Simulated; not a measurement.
**How LiTaO3 absorbs and reflects light**

Wanted: where LiTaO3 starts to absorb, how strongly, and its refractive index.

Program: an electronic-structure code. Level of theory: DFT, PBE, plane-wave PAW, default files, scalar-relativistic, independent-particle optical response without local fields. Results are calculated unless marked as measured.

### Step 1. The structure

The structure is trigonal, space group R3c (No. 161). The conventional cell has a = 5.154 Å, b = 5.154 Å, c = 13.783 Å, α = 90.00°, β = 90.00°, γ = 120.00°. Ta has 6 O at 1.91 to 2.07 Å nearest. Nearest to O lie 2 Ta at 1.91 to 2.07 Å and 2 Li at 2.04 to 2.31 Å. Nearest to Li lie 6 O at 2.04 to 2.31 Å. Farther neighbours and most contacts between anions are not listed.

Structure file:

```cif
data_structure
_symmetry_space_group_name_H-M 'R3c:H'
_symmetry_Int_Tables_number 161
_cell_length_a 5.1540
_cell_length_b 5.1540
_cell_length_c 13.7830
_cell_angle_alpha 90.000
_cell_angle_beta 90.000
_cell_angle_gamma 120.000
_cell_volume 317.08
loop_
_atom_site_label
_atom_site_type_symbol
_atom_site_symmetry_multiplicity
_atom_site_Wyckoff_symbol
_atom_site_fract_x
_atom_site_fract_y
_atom_site_fract_z
_atom_site_occupancy
Ta1 Ta 6 a 0.33333 0.66667 0.16757 1
O1 O 18 b 0.38280 0.37277 0.23647 1
Li1 Li 6 a 0.66667 0.33333 0.11413 1
```

### Step 2. Ground state and bands

The self-consistent density comes first; it also tells whether there is a gap, which decides the occupations and the need for a Drude term.

This step: DFT, PBE, plane-wave PAW, default files, scalar-relativistic, ground state.

Contents of input.yaml:

```yaml
crystal:
  lattice:
    - [2.577, 1.4878316437, 4.5943333333]
    - [-2.577, 1.4878316437, 4.5943333333]
    - [0.0, -2.9756632874, 4.5943333333]
  atoms:
    - { symbol: Ta, position: [0.4991, 0.4991, 0.4991] }
    - { symbol: Ta, position: [0.9991, 0.9991, 0.9991] }
    - { symbol: O, position: [0.1363, 0.77357, 0.38073] }
    - { symbol: O, position: [0.77357, 0.38073, 0.1363] }
    - { symbol: O, position: [0.38073, 0.1363, 0.77357] }
    - { symbol: O, position: [0.88073, 0.27357, 0.6363] }
    - { symbol: O, position: [0.6363, 0.88073, 0.27357] }
    - { symbol: O, position: [0.27357, 0.6363, 0.88073] }
    - { symbol: Li, position: [0.2192, 0.2192, 0.2192] }
    - { symbol: Li, position: [0.7192, 0.7192, 0.7192] }
kpoints:
  mp_grid: { grid: [5, 5, 5] }
  band_path:
    path:
      - [[0.0, 0.0, 0.0], [0.5, 0.0, 0.0], [0.5, 0.23658182, -0.23658182]]
      - [[0.76341818, 0.5, 0.23658182], [0.5, 0.5, 0.5], [0.0, 0.0, 0.0], [0.36829091, 0.0, -0.36829091]]
      - [[0.63170909, 0.36829091, 0.0], [0.5, 0.5, 0.0], [0.63170909, 0.63170909, 0.23658182], [0.5, 0.5, 0.5]]
      - [[0.5, 0.0, 0.0], [0.76341818, 0.36829091, 0.36829091]]
    npoints: 6
scf:
  occupations: { method: fermi_dirac, width: 0.05 }
  n_extra_bands: 14
hamiltonian:
  xc: pbe
  pseudopotentials: { kind: paw }
output:
  forces: true
  stress: true
  populations: true
  write_bands: true
```

Command:

```sh
$ dft run input.yaml --threads 4 --pin off --max-ram 8192MiB --backend cpu --events-out ev --progress --plain --runs-dir out
```

Numbers of over 12 decimals in the logs are rounded to 6 here.

The program printed:

```text
scf.n_extra_bands = 14 over 34 filled bands (N_el = 68.0): the run solves 48 bands
Engine: dft, x86_64-unknown-linux-gnu
Pseudopotentials: kind: paw
Pseudopotential: Ta, paw, valence charge 13, recommended cutoff 420 eV (normal), Ta.paw
Pseudopotential: O, paw, valence charge 6, recommended cutoff 420 eV (normal), O.paw
Pseudopotential: Li, paw, valence charge 3, recommended cutoff 420 eV (normal), Li.paw
Functional definition: PBE
  parameter kappa = 0.804
  parameter beta = 0.066725
  exchange = pbe_x(kappa = kappa, mu = beta*pi^2/3)
  correlation = pbe_c(beta = beta)
Crystal: 10 atoms, lattice volume = 105.692 Å³
Basis set: ecut = 420 eV, 2079 PW (Γ), exchange–correlation on 80×80×80 points (8 copies of the dense FFT grid, shifted against one another)
Bands: 48, of which v1, the nominal top of the filled ones, is band 34 counted from 1 (33 counted from 0)
Symmetry: 6 space group operations
Space group: R3c (ITA 161), of the structure as read, at distance tolerance 4.7e-5 Å
k-points: 19 of 125 (time reversal used)
Non-local potential: Ta, projectors of the file, l = 0: 3, l = 1: 2, l = 2: 2, l = 3: 1
Non-local potential: O, projectors of the file, l = 0: 2, l = 1: 2, l = 2: 1
Non-local potential: Li, projectors of the file, l = 0: 3, l = 1: 2, l = 2: 1
PAW form: soft (Blöchl's): semilocal exchange-correlation on the pseudo side does not see the compensation charge
PAW one-centre angular grid: Ta, 590 points (default); XC on 64 Gauss nodes
PAW one-centre angular grid: O, 110 points (default); XC on 64 Gauss nodes
PAW one-centre angular grid: Li, 110 points (default); XC on 64 Gauss nodes
Initial density: superposition of atomic densities (neutral atoms: chi_scale 0, normalization atom), corrected by the library's trained network
Initial wavefunctions: pseudopotential atomic-orbital guess
Functional: x = pbe(κ = 0.804, μ = 0.219515), c = pbe(β = 0.066725)
SCF iter   1: F=—  HF=-23690.728997 eV  |F-HF|=—  |Δ(HF+E_count)|=         —  Δρ=1.40e-3  dr2=7.56e-4  ethr=1.77e-3  ⟨swp⟩=6.0  Hψ=3689  notcnv=0  defer=42
preconditioner: auto → Resta (q_TF=auto, 2.535 Å⁻¹)  ε∞=4.3  [insulator: Δε(μ)=3.904 eV  Ē_g=13.876 eV  σ=0.050 eV  W_gap=1.00  n_scr=26 (ndim 8)  ℏωp=25.0 eV  f_vac=0.018  D(μ)=0.00/eV (n_scr^D=0)  ε∞_Penn≈4.3]
SCF iter   2: F=—  HF=-23690.730281 eV  |F-HF|=—  |Δ(HF+E_count)|=   1.28e-3  Δρ=7.78e-4  dr2=1.81e-4  ethr=1.11e-6  ⟨swp⟩=2.0  Hψ=1710  notcnv=0  defer=67
SCF iter   3: F=—  HF=-23690.730924 eV  |F-HF|=—  |Δ(HF+E_count)|=   6.43e-4  Δρ=3.29e-4  dr2=6.64e-5  ethr=2.66e-7  ⟨swp⟩=2.0  Hψ=1222  notcnv=0  defer=67
SCF iter   4: F=—  HF=-23690.730983 eV  |F-HF|=—  |Δ(HF+E_count)|=   5.87e-5  Δρ=5.95e-5  dr2=2.77e-6  ethr=9.77e-8  ⟨swp⟩=2.0  Hψ=1067  notcnv=0  defer=67
SCF iter   5: F=—  HF=-23690.730986 eV  |F-HF|=—  |Δ(HF+E_count)|=   3.26e-6  Δρ=1.65e-5  dr2=2.63e-7  ethr=4.07e-9  ⟨swp⟩=2.0  Hψ=1221  notcnv=0  defer=67
SCF iter   6: F=-23690.730986 eV  HF=-23690.730986 eV  |F-HF|=2.94e-8  |Δ(HF+E_count)|=   4.13e-7  Δρ=4.36e-6  dr2=1.84e-8  ethr=1.47e-10  ⟨swp⟩=10.5  Hψ=3672  notcnv=0
SCF 1 converged in 6 iterations: F = -23690.730986 eV  dr2 = 1.84e-8
  greatest PAW one-centre occupation: 1.000 electrons in one spin orbital (limit 2), on the Li atom at site 9 (counted from 0), in its partial waves of l = 0
NSCF: frozen V_eff on 58 k-points
SCF converged after 6 iterations
Free energy (F): -23690.730986 eV
Harris-Foulkes:  -23690.730986 eV  (|F-HF|=2.94e-8)
Internal energy: -23690.730986 eV  (E = F + TS)
E sigma→0 (E₀):  -23690.730986 eV
Fermi energy:    9.681109 eV
--- Per-component energies (eV) ---
  E_band       = -589.042269
  E_kinetic    = 1827.070901
  E_local      = -3995.489702  (includes V_loc(G=0)·N_el)
  E_nonlocal   = 250.537876
  E_hartree    = 1399.007002
  E_xc         = -902.094586
  E_vxc        = -1001.778379  (∫ρ·V_xc dr)
  E_paw        = -17785.352724  (= ΣΔE_a)
  E_vpaw       = -467.410770  (= ΣTr[D̂ρ^β])
  E_aug_tail   = 0.015201  (compensation charges beyond the density's cutoff)
  E_ewald      = -4484.424955
  E_smearing   = -0.000000  (= −TS)
  E_closure    = -0.000000  (closes the sum)
  Σ components = -23690.730986   (vs F -23690.730986, Δ=0.00e0)
--- Forces (eV/Å), atoms counted from 1 ---
  atom   1  Ta     0.00000000    -0.00000000     0.15994941
  atom   2  Ta     0.00000000     0.00000000     0.15994941
  atom   3  O     -0.17525870    -0.12021247    -0.03732650
  atom   4  O     -0.01647770     0.21188472    -0.03732650
  atom   5  O      0.19173640    -0.09167225    -0.03732650
  atom   6  O      0.01647770     0.21188472    -0.03732650
  atom   7  O     -0.19173640    -0.09167225    -0.03732650
  atom   8  O      0.17525870    -0.12021247    -0.03732650
  atom   9  Li    -0.00000000    -0.00000000    -0.04798276
  atom  10  Li    -0.00000000     0.00000000    -0.04798276
  max |Σ_I F_I| component: 2.57e-5 eV/Å
--- Stress (GPa, compression-positive) ---
        5.250226       0.000000       0.000000
        0.000000       5.250226      -0.000000
        0.000000      -0.000000       5.222654
  P = ⅓ Tr σ = 5.2410 GPa (52.410 kbar)
--- Band table (eV; the first three rows and the last of 19) ---
  k-point 0: bands = [... 30 lower, 7.2133, 7.3407, 7.6843, 7.6843, 11.6132, 11.6132, 11.9564, 13.6522, ... 10 higher]
  k-point 1: bands = [... 30 lower, 7.3205, 7.3706, 7.5320, 7.6233, 11.8072, 11.8073, 12.1807, 13.6467, ... 10 higher]
  k-point 2: bands = [... 30 lower, 7.3005, 7.3827, 7.4700, 7.5507, 12.1787, 12.3516, 12.8283, 13.1348, ... 10 higher]
  k-point 18: bands = [... 30 lower, 7.1733, 7.2919, 7.3072, 7.4668, 12.6012, 12.6785, 13.0169, 13.2684, ... 10 higher]
--- Löwdin populations: 10 sites ---
  site symbol       q [e]
     0     Ta     11.2925
     1     Ta     11.2925
     2      O      6.7534
     3      O      6.7534
     4      O      6.7534
     5      O      6.7534
     6      O      6.7534
     7      O      6.7534
     8     Li      2.2741
     9     Li      2.2741
  spilling = 0.005091 (of n_electrons = 68.000000)
```

The job ended after 4 s (4 threads of Intel Xeon Platinum 8488C (Sapphire Rapids), shared host; peak memory 0.59 GiB; 15 s of CPU time).

This step gave:

* free energy: -23690.7310 eV
* Fermi energy: 9.681 eV
* gap by band count: 3.915 eV
* electrons: 68
* symmetry operations: 6
* pressure: 5.241 GPa
* gap on the k-mesh: 3.915 eV
* volume: 105.7 Å³
* gap on the path: 3.909 eV
* least direct gap on the path: 3.929 eV

There is a gap, 3.91 eV on the path, so no carriers' term is needed. The cell is left with a pressure of 5.2 GPa and forces up to 0.22 eV/Å, as it stands unrelaxed at this level.

The electronic bands at the labelled points (eV, zero at the Fermi level; v1 is the highest filled band, c1 the lowest empty one):

```
    point     v4     v3     v2     v1    c1    c2    c3    c4
        Γ  -2.47  -2.34  -2.00  -2.00  1.93  1.93  2.27  3.97
  halfway  -2.38  -2.33  -2.17  -2.06  2.20  2.24  2.65  3.88
        L  -2.33  -2.33  -2.22  -2.22  2.71  2.71  3.38  3.38
  halfway  -2.45  -2.45  -2.19  -2.19  2.48  2.48  3.39  3.39
       B1  -2.66  -2.66  -2.29  -2.29  2.48  2.48  3.33  3.33
jump to B  -2.66  -2.66  -2.29  -2.29  2.48  2.48  3.33  3.33
  halfway  -2.55  -2.55  -2.27  -2.27  2.88  2.88  3.46  3.46
        Z  -2.28  -2.28  -2.28  -2.28  3.29  3.29  3.58  3.58
  halfway  -2.51  -2.51  -2.00  -2.00  2.53  2.53  2.58  4.08
        Γ  -2.47  -2.34  -2.00  -2.00  1.93  1.93  2.27  3.97
  halfway  -2.43  -2.32  -2.27  -2.02  2.26  2.53  2.66  3.57
        X  -2.80  -2.50  -2.41  -2.13  2.12  2.65  3.31  3.37
jump to Q  -2.80  -2.50  -2.41  -2.13  2.12  2.65  3.31  3.37
  halfway  -2.81  -2.62  -2.39  -2.18  2.00  2.64  3.27  3.33
        F  -2.84  -2.55  -2.41  -2.24  1.99  2.63  3.23  3.30
  halfway  -2.80  -2.70  -2.46  -2.19  2.11  2.64  3.29  3.31
       P1  -2.78  -2.75  -2.48  -2.14  2.40  2.67  3.26  3.45
  halfway  -2.50  -2.44  -2.40  -2.20  2.87  3.04  3.37  3.57
        Z  -2.28  -2.28  -2.28  -2.28  3.29  3.29  3.58  3.58
jump to L  -2.33  -2.33  -2.22  -2.22  2.71  2.71  3.38  3.38
  halfway  -2.53  -2.46  -2.33  -2.14  2.58  2.71  3.20  3.54
        P  -2.78  -2.75  -2.48  -2.14  2.40  2.67  3.26  3.45
```

[end of part 1 of 2]

[Logs are printed without paths, hosts, clocks, repeated set-up lines and the standing remarks that a program may print on its own settings, such as how far it seeks lower states.]

[Hosts, paths, dates, database ids (printed as entryN), source tags and the programs' standing remarks are cut or masked in the printed files.]
